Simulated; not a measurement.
## Magnetic state of EuAs3 from several starts

Wanted: the moments of EuAs3 and the energy of each order that was tried.

Method: PBEsol with U = 6 eV on Eu f; plane-wave spin-polarised DFT, collinear, default PAW files, self-consistent single point.

## 1. Starting point

Symmetry: C2/m, No. 12, monoclinic system. The conventional cell has a = 9.393 Å, b = 7.640 Å, c = 5.763 Å, α = 90.00°, β = 112.11°, γ = 90.00°. Nearest to Eu lie 10 As at 3.07 to 3.51 Å. Nearest to As lie 4 As at 2.47 to 3.28 Å and 2 Eu at 3.18 to 3.51 Å. As has 4 As at 2.47 to 3.48 Å and 4 Eu at 3.07 to 3.44 Å nearest. Farther neighbours are not listed.

Structure file:

```cif
data_structure
_symmetry_space_group_name_H-M 'C2/m'
_symmetry_Int_Tables_number 12
_cell_length_a 9.3931
_cell_length_b 7.6399
_cell_length_c 5.7627
_cell_angle_alpha 90.000
_cell_angle_beta 112.109
_cell_angle_gamma 90.000
_cell_volume 383.14
loop_
_atom_site_label
_atom_site_type_symbol
_atom_site_symmetry_multiplicity
_atom_site_Wyckoff_symbol
_atom_site_fract_x
_atom_site_fract_y
_atom_site_fract_z
_atom_site_occupancy
Eu1 Eu 4 i 0.33491 0.50000 0.66854 1
As1 As 4 i 0.00798 0.50000 0.22036 1
As2 As 8 j 0.86204 0.22770 0.19877 1
```

## 2. Start 1: ferro ++

The first start has every moment pointing the same way.

Input file input.yaml:

```yaml
crystal:
  lattice:
    - [4.696547138, -3.8199438, 0.0]
    - [4.696547138, 3.8199438, 0.0]
    - [-2.1688844478, 0.0, 5.3389780842]
  atoms:
    - { symbol: Eu, position: [0.83491374, 0.83491374, 0.66853574], spin: 7.0 }
    - { symbol: Eu, position: [0.16508626, 0.16508626, 0.33146426], spin: 7.0 }
    - { symbol: As, position: [0.50797848, 0.50797848, 0.2203646] }
    - { symbol: As, position: [0.49202152, 0.49202152, 0.7796354] }
    - { symbol: As, position: [0.63434257, 0.08973435, 0.1987683] }
    - { symbol: As, position: [0.08973435, 0.63434257, 0.1987683] }
    - { symbol: As, position: [0.36565743, 0.91026565, 0.8012317] }
    - { symbol: As, position: [0.91026565, 0.36565743, 0.8012317] }
magnetization:
  spin_polarized: true
kpoints:
  mp_grid: { grid: [6, 6, 6] }
hamiltonian:
  xc: pbesol
  hubbard:
    sites: [{ species: Eu, l: f, u_eff: 6.0 }]
    projectors: ortho-atomic
scf:
  occupations: { method: fermi_dirac, width: 0.05 }
  lower_state_search: "off"
checkpoint:
  write: ground.run
  compress: false
  write_wavefunctions: false
  write_every: 100000
```

On the command line:

```
> dft run input.yaml --threads 4 --pin off --max-ram 8192MiB --backend cpu --events-out ev --progress --plain --runs-dir out
```

Numbers of over 12 decimals in the logs are rounded to 6 here.

Log:

```text
Engine: dft, x86_64-unknown-linux-gnu
Pseudopotentials: kind: paw
Pseudopotential: Eu, paw, valence charge 17, recommended cutoff 420 eV (normal), Eu.paw
Pseudopotential: As, paw, valence charge 15, recommended cutoff 420 eV (normal), As.paw
Functional definition: PBEsol
  exchange = pbesol_x
  correlation = pbesol_c
Crystal: 8 atoms, lattice volume = 191.568 Å³
Basis set: ecut = 420 eV, 3735 PW (Γ)
Bands: 83, of which v1, the nominal top of the filled ones, is band 62 counted from 1 (61 counted from 0)
Symmetry: 4 space group operations
Space group: C2/m (ITA 12), of the structure as read, at distance tolerance 5.8e-5 Å
Magnetic group: BNS 12.58 (UNI 65), of the structure as read, at distance tolerance 5.8e-5 Å
k-points: 68 of 216
Non-local potential: Eu, projectors of the file, l = 0: 3, l = 1: 2, l = 2: 2, l = 3: 3
Non-local potential: As, projectors of the file, l = 0: 2, l = 1: 2, l = 2: 3, l = 3: 1
PAW form: soft (Blöchl's): semilocal exchange-correlation on the pseudo side does not see the compensation charge
PAW frozen core: Eu, regenerated for the run's functional, and the local potential with it (the file was generated under x = pbe(κ = 0.804, μ = 0.219515), c = pbe(β = 0.066725))
PAW frozen core: As, regenerated for the run's functional, and the local potential with it (the file was generated under x = pbe(κ = 0.804, μ = 0.219515), c = pbe(β = 0.066725))
PAW one-centre angular grid: Eu, 590 points (default); XC on 64 Gauss nodes
PAW one-centre angular grid: As, 590 points (default); XC on 64 Gauss nodes
Initial density: superposition of atomic densities (chi_scale 0.1, normalization cell)
Starting moments: Σ|m| = 14 μB on 2 of 8 sites
Initial wavefunctions: pseudopotential atomic-orbital guess
Functional: x = pbesol(κ = 0.804, μ = 0.123457), c = pbesol(β = 0.046)
SCF iter   1: F=—  HF=-46208.479788 eV  |F-HF|=—  |Δ(HF+E_count)|=         —  Δρ=2.12e-1 (↑2.12e-1 ↓1.58e-1)  dr2=7.82e0  dr2_m=5.97e1  M=14.189 μB ∫|m|=14.996 μB  β_m=1.00  ethr=3.10e-3  ⟨swp⟩=6.0  Hψ=41403  notcnv=0  defer=2
preconditioner: auto → Kerker (q_TF=auto, 2.538 Å⁻¹)  [metal: Δε(μ)=0.034 eV  Ē_g=10.108 eV  σ=0.050 eV  W_gap=0.17  n_scr=50 (ndim 8)  ℏωp=19.7 eV  f_vac=0.000  D(μ)=1.02/eV (n_scr^D=0)]
spin=Collinear: Kerker preconditioning applied to the charge; magnetization (m = ρ↑ − ρ↓) channel mixes plain (no charge-response kernel on spin).
SCF iter   2: F=—  HF=-46195.926624 eV  |F-HF|=—  |Δ(HF+E_count)|=    1.26e1  Δρ=4.04e-2 (↑4.04e-2 ↓1.70e-2)  dr2=2.87e0  dr2_m=1.17e0  M=14.038 μB ∫|m|=14.597 μB  β_m=1.00  ethr=3.10e-3  ⟨swp⟩=3.0  Hψ=28383  notcnv=0  defer=1211
SCF iter   3: F=—  HF=-46199.524968 eV  |F-HF|=—  |Δ(HF+E_count)|=    3.60e0  Δρ=7.89e-3 (↑7.89e-3 ↓5.85e-3)  dr2=6.07e-1  dr2_m=9.91e-3  M=14.012 μB ∫|m|=14.395 μB  β_m=1.00  ethr=2.31e-3  ⟨swp⟩=3.9  Hψ=19516  notcnv=0  defer=1236
SCF iter   4: F=—  HF=-46205.176925 eV  |F-HF|=—  |Δ(HF+E_count)|=    5.65e0  Δρ=5.67e-3 (↑5.67e-3 ↓2.78e-3)  dr2=5.88e-2  dr2_m=1.59e-2  M=14.001 μB ∫|m|=14.327 μB  β_m=0.30  ethr=4.89e-4  ⟨swp⟩=3.8  Hψ=24175  notcnv=0  defer=1158
SCF iter   5: F=—  HF=-46208.817329 eV  |F-HF|=—  |Δ(HF+E_count)|=    3.64e0  Δρ=4.01e-3 (↑2.58e-3 ↓4.01e-3)  dr2=2.93e-2  dr2_m=1.33e-2  M=14.005 μB ∫|m|=14.322 μB  β_m=0.30  ethr=4.74e-5  ⟨swp⟩=2.6  Hψ=23398  notcnv=0  defer=1131
Mixer restart at iter 5: flushing history
spin-set hold released at iteration 5 (site moments contracting): the magnetisation degrees of freedom join the quasi-Newton model from the next iteration; the mixer history was flushed
SCF iter   6: F=—  HF=-46210.111377 eV  |F-HF|=—  |Δ(HF+E_count)|=    1.29e0  Δρ=3.99e-3 (↑3.36e-3 ↓3.99e-3)  dr2=1.66e-2  dr2_m=2.01e-2  M=14.001 μB ∫|m|=14.306 μB  β_m=0.61  ethr=2.36e-5  ⟨swp⟩=2.5  Hψ=20764  notcnv=0  defer=1131
SCF iter   7: F=—  HF=-46211.431392 eV  |F-HF|=—  |Δ(HF+E_count)|=    1.32e0  Δρ=1.34e-3 (↑1.26e-3 ↓1.34e-3)  dr2=3.02e-3  dr2_m=2.69e-3  M=14.000 μB ∫|m|=14.290 μB  β_m=0.69  ethr=1.33e-5  ⟨swp⟩=3.1  Hψ=26964  notcnv=0  defer=1125
SCF iter   8: F=—  HF=-46211.437410 eV  |F-HF|=—  |Δ(HF+E_count)|=   6.02e-3  Δρ=1.37e-3 (↑1.37e-3 ↓3.85e-4)  dr2=2.32e-3  dr2_m=1.19e-3  M=13.997 μB ∫|m|=14.285 μB  β_m=0.70  ethr=2.43e-6  ⟨swp⟩=2.1  Hψ=19865  notcnv=0  defer=1125
SCF iter   9: F=—  HF=-46211.436931 eV  |F-HF|=—  |Δ(HF+E_count)|=   4.78e-4  Δρ=1.78e-4 (↑1.72e-4 ↓1.78e-4)  dr2=5.14e-4  dr2_m=4.97e-6  M=14.000 μB ∫|m|=14.290 μB  β_m=0.71  ethr=1.87e-6  ⟨swp⟩=2.0  Hψ=19411  notcnv=0  defer=1125
SCF iter  10: F=—  HF=-46211.436869 eV  |F-HF|=—  |Δ(HF+E_count)|=   6.28e-5  Δρ=1.01e-4 (↑1.01e-4 ↓8.64e-5)  dr2=1.90e-4  dr2_m=8.12e-7  M=14.000 μB ∫|m|=14.290 μB  β_m=0.85  ethr=4.14e-7  ⟨swp⟩=1.5  Hψ=11196  notcnv=0  defer=1125
SCF iter  11: F=—  HF=-46211.436837 eV  |F-HF|=—  |Δ(HF+E_count)|=   3.20e-5  Δρ=1.99e-5 (↑1.99e-5 ↓1.62e-5)  dr2=5.15e-6  dr2_m=1.70e-7  M=13.999 μB ∫|m|=14.289 μB  β_m=0.80  ethr=1.53e-7  ⟨swp⟩=2.0  Hψ=15328  notcnv=0  defer=1125
SCF iter  12: F=—  HF=-46211.436810 eV  |F-HF|=—  |Δ(HF+E_count)|=   2.69e-5  Δρ=1.07e-5 (↑1.07e-5 ↓9.20e-6)  dr2=6.82e-7  dr2_m=2.74e-8  M=13.999 μB ∫|m|=14.289 μB  β_m=0.81  ethr=4.15e-9  ⟨swp⟩=2.0  Hψ=19268  notcnv=0  defer=1125
SCF iter  13: F=—  HF=-46211.436810 eV  |F-HF|=—  |Δ(HF+E_count)|=   2.81e-8  Δρ=5.58e-6 (↑3.15e-6 ↓5.58e-6)  dr2=1.52e-7  dr2_m=1.65e-8  M=13.999 μB ∫|m|=14.289 μB  β_m=0.88  ethr=5.50e-10  ⟨swp⟩=2.0  Hψ=18606  notcnv=0  defer=1125
SCF iter  14: F=-46211.436810 eV  HF=-46211.436810 eV  |F-HF|=7.67e-9  |Δ(HF+E_count)|=   3.35e-8  Δρ=1.44e-6 (↑1.42e-6 ↓1.44e-6)  dr2=2.64e-8  dr2_m=9.90e-10  M=13.999 μB ∫|m|=14.289 μB  ethr=8.06e-11  ⟨swp⟩=13.8  Hψ=51057  notcnv=0
SCF 1 converged in 14 iterations: F = -46211.436810 eV  dr2 = 2.64e-8
  greatest PAW one-centre occupation: 1.000 electrons in one spin orbital (limit 2), on the Eu atom at site 1 (counted from 0), in its partial waves of l = 0
SCF converged after 14 iterations
Magnetization: 13.9993 μB (68.9997 up, 55.0003 down)
Absolute magnetization: 14.2856 μB (∫|ρ↑−ρ↓|, with the PAW one-centre terms)
Spin contamination: 0.0618 ħ² per cell (⟨S²⟩ above its minimum at these occupations)
Per-site moments (μB) at R_I (Å): [(6.881903, 1.264703), (6.881903, 1.264703), (-0.00596139, 1.018315), (-0.00596139, 1.018315), (-0.021640, 1.018315), (-0.021640, 1.018315), (-0.021640, 1.018315), (-0.021640, 1.018315)]
Free energy (F): -46211.436810 eV
Harris-Foulkes:  -46211.436810 eV  (|F-HF|=7.67e-9)
Internal energy: -46211.426404 eV  (E = F + TS)
E sigma→0 (E₀):  -46211.431607 eV
Entropy (-TS):   -0.010405 eV (-1.301 meV/atom)
Fermi energy:    11.085180 eV
--- Per-component energies (eV) ---
  E_band       = -1377.107182
  E_kinetic    = 1320.029734
  E_local      = -14017.019843  (includes V_loc(G=0)·N_el)
  E_nonlocal   = -3042.956567
  E_hartree    = 7177.031587
  E_xc         = -823.660089
  E_vxc        = -879.820476  (∫ρ·V_xc dr)
  E_hubbard    = 0.412478  (on-site DFT+U / exact-exchange correction)
  E_vhub       = -40.883385  (the Hubbard potential's part of the band-sum identity)
  E_paw        = -23339.694602  (= ΣΔE_a)
  E_vpaw       = 929.472315  (= ΣTr[D̂ρ^β])
  E_aug_tail   = 0.000042  (compensation charges beyond the density's cutoff)
  E_ewald      = -13492.541379
  E_core_change = 6.972234  (= ΣΔE_core)
  E_smearing   = -0.010405  (= −TS)
  E_closure    = -0.000000  (closes the sum)
  Σ components = -46211.436810   (vs F -46211.436810, Δ=0.00e0)
Occupation matrices written to <dir>
```

Elapsed: 36 s, on 4 threads of Intel Xeon at 2.60GHz (Ice Lake), shared host; peak memory 2 GiB; 2.2 min of CPU time.

Site moment by atom:

| atom | site moment (μB) |
| --- | --- |
| Eu1 | 6.88 |
| Eu2 | 6.88 |
| As3 | -0.01 |
| As4 | -0.01 |
| As5 | -0.02 |
| As6 | -0.02 |
| As7 | -0.02 |
| As8 | -0.02 |

The run ends ferromagnetic, with moments up to 6.88 μB.

## 3. Order 2, typed as antiferro +−

Now an order with opposed moments, at the same cutoff and smearing.

Edit input.yaml of step 2 so:

```diff
@@ -7,3 +7,3 @@
     - { symbol: Eu, position: [0.83491374, 0.83491374, 0.66853574], spin: 7.0 }
-    - { symbol: Eu, position: [0.16508626, 0.16508626, 0.33146426], spin: 7.0 }
+    - { symbol: Eu, position: [0.16508626, 0.16508626, 0.33146426], spin: -7.0 }
     - { symbol: As, position: [0.50797848, 0.50797848, 0.2203646] }
```

Log:

```text
[...]
Crystal: 8 atoms, lattice volume = 191.568 Å³
Basis set: ecut = 420 eV, 3735 PW (Γ)
Bands: 83, of which v1, the nominal top of the filled ones, is band 62 counted from 1 (61 counted from 0)
Symmetry: 2 space group operations
[...]
k-points: 68 of 216 (time reversal used)
[...]
Starting moments: Σ|m| = 14 μB on 2 of 8 sites
Starting magnetic order: antiferromagnet; an inversion exchanges its spin sublattices: spin-degenerate at every k-point
[...]
SCF iter   1: F=—  HF=-46208.645574 eV  |F-HF|=—  |Δ(HF+E_count)|=         —  Δρ=1.87e-1 (↑1.87e-1 ↓1.87e-1)  dr2=7.94e0  dr2_m=5.98e1  M=-0.000 μB ∫|m|=14.885 μB  β_m=1.00  ethr=3.10e-3  ⟨swp⟩=6.0  Hψ=42206  notcnv=0  defer=52
[...]
spin=Collinear: Resta preconditioning applied to the charge; magnetization (m = ρ↑ − ρ↓) channel mixes plain (no charge-response kernel on spin).
SCF iter   2: F=—  HF=-46195.590041 eV  |F-HF|=—  |Δ(HF+E_count)|=    1.31e1  Δρ=2.88e-2 (↑2.88e-2 ↓2.88e-2)  dr2=2.04e0  dr2_m=1.04e0  M=-0.000 μB ∫|m|=14.509 μB  β_m=1.00  ethr=3.10e-3  ⟨swp⟩=3.0  Hψ=32040  notcnv=0  defer=1728
[...]
SCF iter  14: F=-46211.435248 eV  HF=-46211.435248 eV  |F-HF|=6.12e-9  |Δ(HF+E_count)|=   2.36e-8  Δρ=9.28e-7 (↑8.65e-7 ↓9.28e-7)  dr2=1.12e-8  dr2_m=1.57e-10  M=-0.000 μB ∫|m|=14.247 μB  ethr=8.06e-11  ⟨swp⟩=13.6  Hψ=53861  notcnv=0
SCF 1 converged in 14 iterations: F = -46211.435248 eV  dr2 = 1.12e-8
[...]
SCF converged after 14 iterations
Magnetization: -0.0000 μB (62.0000 up, 62.0000 down)
Absolute magnetization: 14.2477 μB (∫|ρ↑−ρ↓|, with the PAW one-centre terms)
[...]
Per-site moments (μB) at R_I (Å): [(6.886201, 1.264703), (-6.886201, 1.264703), (-0.00232542, 1.018315), (0.00232544, 1.018315), (0.00502468, 1.018315), (0.00502468, 1.018315), (-0.00502466, 1.018315), (-0.00502466, 1.018315)]
Free energy (F): -46211.435248 eV
[...]
Internal energy: -46211.424546 eV  (E = F + TS)
E sigma→0 (E₀):  -46211.429897 eV
Entropy (-TS):   -0.010702 eV (-1.338 meV/atom)
Fermi energy:    11.090943 eV
[...]
Occupation matrices written to <dir>
```

Elapsed: 54 s, on 4 threads; peak memory 2 GiB.

Site moment by atom:

| atom | site moment (μB) |
| --- | --- |
| Eu1 | 6.89 |
| Eu2 | -6.89 |
| As3 | 0.00 |
| As4 | 0.00 |
| As5 | 0.01 |
| As6 | 0.01 |
| As7 | -0.01 |
| As8 | -0.01 |

The run ends antiferromagnetic, with moments up to 6.89 μB, 0.195 meV an atom above the first run in free energy.

## 4. Run 3 (antiferro q=(0,0,1/2) +−+−)

Wavevectors q are in fractions of the reciprocal vectors of the first cell as typed.

The cell is doubled to 16 atoms to hold this order.

Input file input.yaml:

```yaml
crystal:
  lattice:
    - [4.696547138, -3.8199438, 0.0]
    - [4.696547138, 3.8199438, 0.0]
    - [-4.3377688956, 0.0, 10.6779561684]
  atoms:
    - { symbol: Eu, position: [0.83491374, 0.83491374, 0.33426787], spin: 7.0 }
    - { symbol: Eu, position: [0.83491374, 0.83491374, 0.83426787], spin: -7.0 }
    - { symbol: Eu, position: [0.16508626, 0.16508626, 0.16573213], spin: 7.0 }
    - { symbol: Eu, position: [0.16508626, 0.16508626, 0.66573213], spin: -7.0 }
    - { symbol: As, position: [0.50797848, 0.50797848, 0.1101823] }
    - { symbol: As, position: [0.50797848, 0.50797848, 0.6101823] }
    - { symbol: As, position: [0.49202152, 0.49202152, 0.3898177] }
    - { symbol: As, position: [0.49202152, 0.49202152, 0.8898177] }
    - { symbol: As, position: [0.63434257, 0.08973435, 0.09938415] }
    - { symbol: As, position: [0.63434257, 0.08973435, 0.59938415] }
    - { symbol: As, position: [0.08973435, 0.63434257, 0.09938415] }
    - { symbol: As, position: [0.08973435, 0.63434257, 0.59938415] }
    - { symbol: As, position: [0.36565743, 0.91026565, 0.40061585] }
    - { symbol: As, position: [0.36565743, 0.91026565, 0.90061585] }
    - { symbol: As, position: [0.91026565, 0.36565743, 0.40061585] }
    - { symbol: As, position: [0.91026565, 0.36565743, 0.90061585] }
magnetization:
  spin_polarized: true
kpoints:
  mp_grid: { grid: [6, 6, 3] }
hamiltonian:
  xc: pbesol
  hubbard:
    sites: [{ species: Eu, l: f, u_eff: 6.0 }]
    projectors: ortho-atomic
scf:
  occupations: { method: fermi_dirac, width: 0.05 }
  lower_state_search: "off"
checkpoint:
  write: ground.run
  compress: false
  write_wavefunctions: false
  write_every: 100000
```

Log:

```text
[...]
Crystal: 16 atoms, lattice volume = 383.137 Å³
Basis set: ecut = 420 eV, 7489 PW (Γ)
Bands: 166, of which v1, the nominal top of the filled ones, is band 124 counted from 1 (123 counted from 0)
Symmetry: 4 space group operations
[...]
k-points: 34 of 108
[...]
Starting moments: Σ|m| = 28 μB on 4 of 16 sites
[...]
Free energy (F): -92422.873978 eV
[...]
Internal energy: -92422.852573 eV  (E = F + TS)
E sigma→0 (E₀):  -92422.863275 eV
Entropy (-TS):   -0.021405 eV (-1.338 meV/atom)
Fermi energy:    11.087191 eV
[...]
Occupation matrices written to <dir>
[key lines of the parts left out:]
SCF converged after 13 iterations
Magnetization: 0.0000 μB (124.0000 up, 124.0000 down)
```

It took 37 s on 4 threads; peak memory 4 GiB; 2.4 min of CPU time.

Site moment by atom:

| atom | site moment (μB) |
| --- | --- |
| Eu1 | 6.89 |
| Eu2 | -6.89 |
| Eu3 | 6.89 |
| Eu4 | -6.89 |
| As5 | -0.01 |
| As6 | 0.01 |
| As7 | -0.01 |
| As8 | 0.01 |
| As9 | -0.01 |
| As10 | 0.01 |
| As11 | -0.01 |
| As12 | 0.01 |
| As13 | -0.01 |
| As14 | 0.01 |
| As15 | -0.01 |
| As16 | 0.01 |

The run ends antiferromagnetic, with moments up to 6.89 μB.

## 5. Start 4: antiferro q=(0,1/2,0) +−−+

A self-consistent run from these starting moments shows which magnetic state they lead to.

This order needs a doubled cell of 16 atoms.

This run holds the same structure in another cell (b 6.054 → 12.108 Å, c 11.525 → 5.763 Å).

Input file input.yaml:

```yaml
crystal:
  lattice:
    - [4.696547138, -3.8199438, 0.0]
    - [9.393094276, 7.6398876, 0.0]
    - [-2.1688844478, 0.0, 5.3389780842]
  atoms:
    - { symbol: Eu, position: [0.83491374, 0.41745687, 0.66853574], spin: 7.0 }
    - { symbol: Eu, position: [0.83491374, 0.91745687, 0.66853574], spin: -7.0 }
    - { symbol: Eu, position: [0.16508626, 0.08254313, 0.33146426], spin: -7.0 }
    - { symbol: Eu, position: [0.16508626, 0.58254313, 0.33146426], spin: 7.0 }
    - { symbol: As, position: [0.50797848, 0.25398924, 0.2203646] }
    - { symbol: As, position: [0.50797848, 0.75398924, 0.2203646] }
    - { symbol: As, position: [0.49202152, 0.24601076, 0.7796354] }
    - { symbol: As, position: [0.49202152, 0.74601076, 0.7796354] }
    - { symbol: As, position: [0.63434257, 0.044867175, 0.1987683] }
    - { symbol: As, position: [0.63434257, 0.544867175, 0.1987683] }
    - { symbol: As, position: [0.08973435, 0.317171285, 0.1987683] }
    - { symbol: As, position: [0.08973435, 0.817171285, 0.1987683] }
    - { symbol: As, position: [0.36565743, 0.455132825, 0.8012317] }
    - { symbol: As, position: [0.36565743, 0.955132825, 0.8012317] }
    - { symbol: As, position: [0.91026565, 0.182828715, 0.8012317] }
    - { symbol: As, position: [0.91026565, 0.682828715, 0.8012317] }
magnetization:
  spin_polarized: true
kpoints:
  mp_grid: { grid: [6, 3, 6] }
hamiltonian:
  xc: pbesol
  hubbard:
    sites: [{ species: Eu, l: f, u_eff: 6.0 }]
    projectors: ortho-atomic
scf:
  occupations: { method: fermi_dirac, width: 0.05 }
  lower_state_search: "off"
checkpoint:
  write: ground.run
  compress: false
  write_wavefunctions: false
  write_every: 100000
```

Log:

```text
[...]
Crystal: 16 atoms, lattice volume = 383.137 Å³
Basis set: ecut = 420 eV, 7483 PW (Γ)
Bands: 166, of which v1, the nominal top of the filled ones, is band 124 counted from 1 (123 counted from 0)
Symmetry: 2 space group operations
[...]
k-points: 56 of 108
[...]
Starting moments: Σ|m| = 28 μB on 4 of 16 sites
[...]
Free energy (F): -92422.880891 eV
[...]
Internal energy: -92422.859382 eV  (E = F + TS)
E sigma→0 (E₀):  -92422.870137 eV
Entropy (-TS):   -0.021509 eV (-1.344 meV/atom)
Fermi energy:    11.089816 eV
[...]
Occupation matrices written to <dir>
[key lines of the parts left out:]
SCF converged after 16 iterations
Magnetization: 0.0000 μB (124.0000 up, 124.0000 down)
```

The job ended after 2.3 min (4 threads; peak memory 5.9 GiB).

The run ends antiferromagnetic, with moments up to 6.89 μB, 0.454 meV an atom below the first run in free energy.

(Part 1 of 2 ends here.)

[Logs and program files are shortened in this print: banners, set-up blocks, solver, clock and traceback lines can be left out without a mark of their own.]

[Logs are printed without paths, hosts, clocks, repeated set-up lines and the standing remarks that a program may print on its own settings, such as how far it seeks lower states.]

[Hosts, paths, dates, database ids (printed as entryN), source tags and the programs' standing remarks are cut or masked in the printed files.]

[Where a cell is said to come from a database of computed structures, the database is the Materials Project.]
